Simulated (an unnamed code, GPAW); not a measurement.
## HfS2 (model structure) sheet: optical absorption

A sheet has no bulk dielectric constant, so the results for HfS2 (model structure) are given per area. The cell was made here by substitution or stacking, whether or not such a phase is known. The cell is first relaxed with the unnamed code.

Program: GPAW 26.7.0. Level of theory: DFT, PBE, plane-wave PAW (GPAW data sets), scalar-relativistic, RPA, optical limit. Results are calculated unless marked as measured.

Most raw output is cut from this account.

**1. Starting point**

The cell holds 3 atoms: 1 Hf and 2 S. Cell: a = 3.549 Å, b = 3.549 Å, c = 29.615 Å, α = 90.0°, β = 90.0°, γ = 60.0°. All Ti replaced by Hf in a single layer of TiS2. Vacuum lies along c. The height across the vacuum is the one that the program set for its solve, not the one typed.

**2. Relaxation**

The structure was built or cut out here, so it is relaxed before any spectrum is computed.

This step: DFT, PBE, plane-wave PAW, default files, scalar-relativistic, relaxation (unnamed code).

input.yaml

```yaml
crystal:
  lattice:
    - [3.5494547569, 1.8e-09, 0.0]
    - [1.77486281, 3.0738397936, 0.0]
    - [0.0, 0.0, 18.80506101]
  atoms:
    - { symbol: Hf, position: [0.0, 0.0, 0.50008804] }
    - { symbol: S, position: [0.33278501, 0.33278501, 0.57730387] }
    - { symbol: S, position: [0.66604039, 0.66604039, 0.42269613] }
  periodic: [true, true, false]
kpoints:
  mp_grid: { grid: [7, 7, 1] }
scf:
  occupations: { method: fermi_dirac, width: 0.05 }
hamiltonian:
  xc: pbe
output:
  forces: true
  stress: true
relax:
  f_tol: 0.02
  max_steps: 50
  cell: {}
```

On the command line:

```sh
$ dft run input.yaml --threads 1 --pin off --max-ram 4096MiB --backend cpu --events-out ev --progress --plain --runs-dir out
```

The job ended after 55 s (1 thread of Arm Neoverse V1, shared host; peak memory 0.48 GiB).

With the open boundary the program solves in a cell lengthened to 29.6 Å along the normal; volumes below are of that cell.

The steps of the relaxation:

```
step  energy less that of the first step (eV)  largest force component (eV/Å)  volume (Å³)
   1                                   0.0000                          0.5073       323.11
   2                                  -0.0725                          0.2185       341.36
   3                                  -0.0741                          0.1222       345.08
   4                                  -0.0766                          0.0078       342.40
  5*                                  -0.0772                          0.0075       342.40
```

Relaxation steps marked * repeat the geometry before them on a plane-wave basis chosen anew for their cell, so energy and pressure can jump there.

Forces are held to the 2 operations that the run works with; a distortion that breaks them can't arise in this run.

```
cell as run  before  after  change
      a (Å)   3.549  3.654  +2.9 %
      b (Å)   3.549  3.654  +2.9 %
```

The relaxed structure:

```xyz
3
Lattice="3.6538 -0.0001 0.0000 1.8270 3.1643 0.0000 0.0000 0.0000 29.6148" Properties=species:S:1:pos:R:3
Hf   -0.0018   -0.0011    9.4031
S     1.8246    1.0534   10.8475
S     3.6516    2.1081    7.9586
```

The relaxation ends with a largest force component of 0.0075 eV/Å.

**3. Ground state**

First the ground state: is it a metal or has it a gap?

This step: DFT, PBE, plane-wave PAW (GPAW data sets), scalar-relativistic, ground state (GPAW 26.7.0).

The cell differs from the one that the last finished run ended in (c 29.615 → 18.805 Å).

gs.py

```python
from ase import Atoms
from ase.dft.bandgap import bandgap
from gpaw import GPAW, PW, FermiDirac

atoms = Atoms(['Hf', 'S', 'S'],
              cell=[[3.653831198710, -0.000080490873, 0.000000000000],
                    [1.826985306496, 3.164270393786, 0.000000000000],
                    [0.000000000000, 0.000000000000, 18.805061010000]],
              scaled_positions=[[0.999665916700, 0.999665916700, 0.500000000000],
                                [0.332999250033, 0.332999250033, 0.576812612900],
                                [0.666332583367, 0.666332583367, 0.423187387100]],
              pbc=[True, True, False])
atoms.calc = GPAW(mode=PW(500), xc='PBE', kpts={'size': (7, 7, 1), 'gamma': True},
                  occupations=FermiDirac(0.05), maxiter=150, txt='gs.txt')
print('energy (eV)', atoms.get_potential_energy())
print('Fermi level (eV)', atoms.calc.get_fermi_level())
print('valence electrons', atoms.calc.get_number_of_electrons())
print('gap (eV)', bandgap(atoms.calc, output=None)[0])
print('direct gap (eV)', bandgap(atoms.calc, direct=True, output=None)[0])
atoms.calc.write('gs.gpw')
```

On the command line:

```sh
$ OMP_NUM_THREADS=1 python gs.py
```

Numbers from this step:

- energy: -20.43 eV
- Fermi energy: -2.199 eV
- gap on the k-mesh: 1.359 eV
- direct gap on the mesh: 2.075 eV
- electrons: 24

There is a gap, 1.36 eV on this mesh (points off the mesh can give less), so no carriers' term is needed.

**4. Bands for the response**

At the fixed density, many empty bands are solved on the mesh of the response, since the spectrum sums over them.

This step: DFT, PBE, plane-wave PAW (GPAW data sets), scalar-relativistic, bands at fixed density (GPAW 26.7.0).

nscf.py

```python
from ase.dft.bandgap import bandgap
from gpaw import GPAW, FermiDirac

calc = GPAW('gs.gpw').fixed_density(kpts={'size': (18, 18, 1), 'gamma': True}, nbands=55, convergence={'bands': 49},
                                    occupations=FermiDirac(0.001), txt='nscf.txt')
print('gap (eV)', bandgap(calc, output=None)[0])
print('direct gap (eV)', bandgap(calc, direct=True, output=None)[0])
print('top band over the Fermi level (eV)', min(calc.get_eigenvalues(kpt=k)[48] for k in range(len(calc.get_ibz_k_points()))) - calc.get_fermi_level())
calc.write('full.gpw', mode='all')
```

On the command line:

```sh
$ OMP_NUM_THREADS=1 python nscf.py
```

Numbers from this step:

```
gap on the k-mesh : 1.327 eV
```

**5. Dielectric function, RPA**

Transitions between filled and empty bands, summed over the zone, give the optical response, so mesh, band count and broadening shape it.

The induced potential is part of this response.

This step: DFT, PBE, plane-wave PAW (GPAW data sets), scalar-relativistic, RPA, optical limit (GPAW 26.7.0).

df.py

```python
from gpaw.response.df import DielectricFunction

df = DielectricFunction('full.gpw', frequencies={'type': 'nonlinear', 'domega0': 0.03, 'omega2': 8},
                        ecut=60,
                        eta=0.1,
                        nbands=49,
                        truncation='2D',
                        txt='df.txt')
for direction in ['x', 'z']:
    df.get_polarizability(xc='RPA', direction=direction, filename=f'df_{direction}.csv')
```

On the command line:

```sh
$ OMP_NUM_THREADS=1 python df.py
```

This step gave:

```
static polarisability along x : 3.558 Å
strongest absorbance peak     : 6.155 eV
peak absorbance               : 13.66 %
```

The absorbance of the free sheet, E ∥ x has structure finer than the step of the table below, so its rows give means over 0.5 eV, whole bins alone (the curve runs from 0 to 15.0 eV). Peaks (eV: height): 2.82: 13.1, 3.43: 6.21, 5.37: 12.1, 6.18: 13.6, 9.82: 9.87, 13.34: 5.77.

Values under the direct gap are tails of Lorentzian lines. The absorbance of the free sheet, E ∥ x by photon energy; means over each step:

photon energy (eV), absorbance of the free sheet, E ∥ x (%) and a bar:
```
      0.5        0.0 
      1.0        0.1 
      1.5        0.2 
      2.0        1.6 ####
      2.5        9.1 #####################
      3.0        7.8 ##################
      3.5        4.5 ##########
      4.0        3.2 #######
      4.5        4.4 ##########
      5.0        5.9 ##############
      5.5       11.6 ###########################
      6.0       11.9 ###########################
      6.5       13.0 ##############################
      7.0       12.6 #############################
      7.5       10.2 ########################
      8.0        9.4 ######################
      8.5        8.6 ####################
      9.0        9.3 #####################
      9.5        8.3 ###################
     10.0        8.8 ####################
     10.5        6.6 ###############
     11.0        4.8 ###########
     11.5        3.9 #########
     12.0        4.1 #########
     12.5        4.7 ###########
     13.0        4.9 ###########
     13.5        5.4 ############
     14.0        5.4 ############
     14.5        5.1 ############
```

The Im polarisability per area has structure finer than the step of the table below, so its rows give means over 0.5 eV, whole bins alone (the curve runs from 0 to 15.0 eV). Peaks (eV: height): E ∥ x 2.82: 8.46, 5.37: 4.04, 6.12: 4.07; E ∥ z 12.26: 0.300, 13.69: 0.252.

Values under the direct gap are tails of Lorentzian lines. The Im polarisability per area by photon energy; means over each step:

```
photon energy (eV)  E ∥ x (Å)  E ∥ z (Å)
               0.5     0.0322     1.4e-4
               1.0     0.0814     2.8e-4
               1.5      0.207     4.5e-4
               2.0       1.27     7.2e-4
               2.5       6.30    0.00193
               3.0       4.60    0.00326
               3.5       2.13    0.00511
               4.0       1.28     0.0117
               4.5       1.61     0.0117
               5.0       1.97    0.00852
               5.5       3.76     0.0144
               6.0       3.56     0.0263
               6.5       3.65     0.0549
               7.0       3.24     0.0468
               7.5       2.40     0.0385
               8.0       2.04     0.0418
               8.5       1.75     0.0637
               9.0       1.80     0.0545
               9.5       1.50     0.0646
              10.0       1.53     0.0614
              10.5       1.06      0.111
              11.0      0.721      0.128
              11.5      0.557      0.152
              12.0      0.564      0.242
              12.5      0.614      0.256
              13.0      0.619      0.214
              13.5      0.666      0.239
              14.0      0.641      0.206
              14.5      0.584      0.180
```

Re polarisability per area against photon energy:

```
photon energy (eV)  E ∥ x (Å)  E ∥ z (Å)
               0.0       3.56      0.332
               0.5       3.63      0.333
               1.0       3.90      0.334
               1.5       4.51      0.336
               2.0       6.33      0.339
               2.5       5.75      0.343
               3.0      -1.66      0.346
               3.5     -0.322      0.353
               4.0       1.44      0.356
               4.5       2.13      0.356
               5.0       2.91      0.366
               5.5       1.55      0.379
               6.0       1.61      0.400
               6.5     -0.123      0.392
               7.0     -0.398      0.372
               7.5      -1.14      0.388
               8.0     -0.870      0.404
               8.5     -0.624      0.421
               9.0     -0.862      0.421
               9.5     -0.833      0.441
              10.0      -1.14      0.462
              10.5      -1.26      0.497
              11.0     -0.951      0.470
              11.5     -0.771      0.512
              12.0     -0.564      0.516
              12.5     -0.488      0.391
              13.0     -0.414      0.451
              13.5     -0.492      0.441
              14.0     -0.464      0.408
              14.5     -0.535      0.477
```

**6. Outcome**

```json
{
  "static polarisability along x": "3.56 Å",
  "strongest absorbance peak": "6.16 eV",
  "peak absorbance": "13.7 %"
}
```

**Reading.** At this level (PBE, RPA) the HfS2 sheet has a static in-plane polarisability of 3.56 Å and absorbs 4.2 % of green light at normal incidence. In the base run the highest peak of the absorbance is 13.7 % of normally incident light, at 6.16 eV (E ∥ x, up to 15 eV). On the mesh the gap is 1.33 eV and the least direct gap 2.07 eV, so on this mesh the band edges lie at different points. Excitons and phonon-assisted transitions are missing; PBE gaps are as a rule too small, which pulls the onset down and the polarisability up. Spin-orbit coupling is left out although heavy atoms are present. The sum runs over mesh points, so small or evenly spaced maxima can still be ripples of the mesh. GPAW gives the polarisability directly, with the Coulomb interaction cut off across the sheet. In this version of GPAW the matrix elements of the optical limit are incomplete, which can lower ε − 1 by up to a tenth where first-row anions or d states rule, and shift it by more in d metals. Besides steps told in other documents, this task had 1 run with a known fault of program or setting; those not told in a step above aren't shown.

[Machine, clock and banner lines and Python warnings are left out of the logs.]

[Logs are printed without paths, hosts, clocks, repeated set-up lines and the standing remarks that a program may print on its own settings, such as how far it seeks lower states.]

[Hosts, paths, dates, database ids (printed as entryN), source tags and the programs' standing remarks are cut or masked in the printed files.]
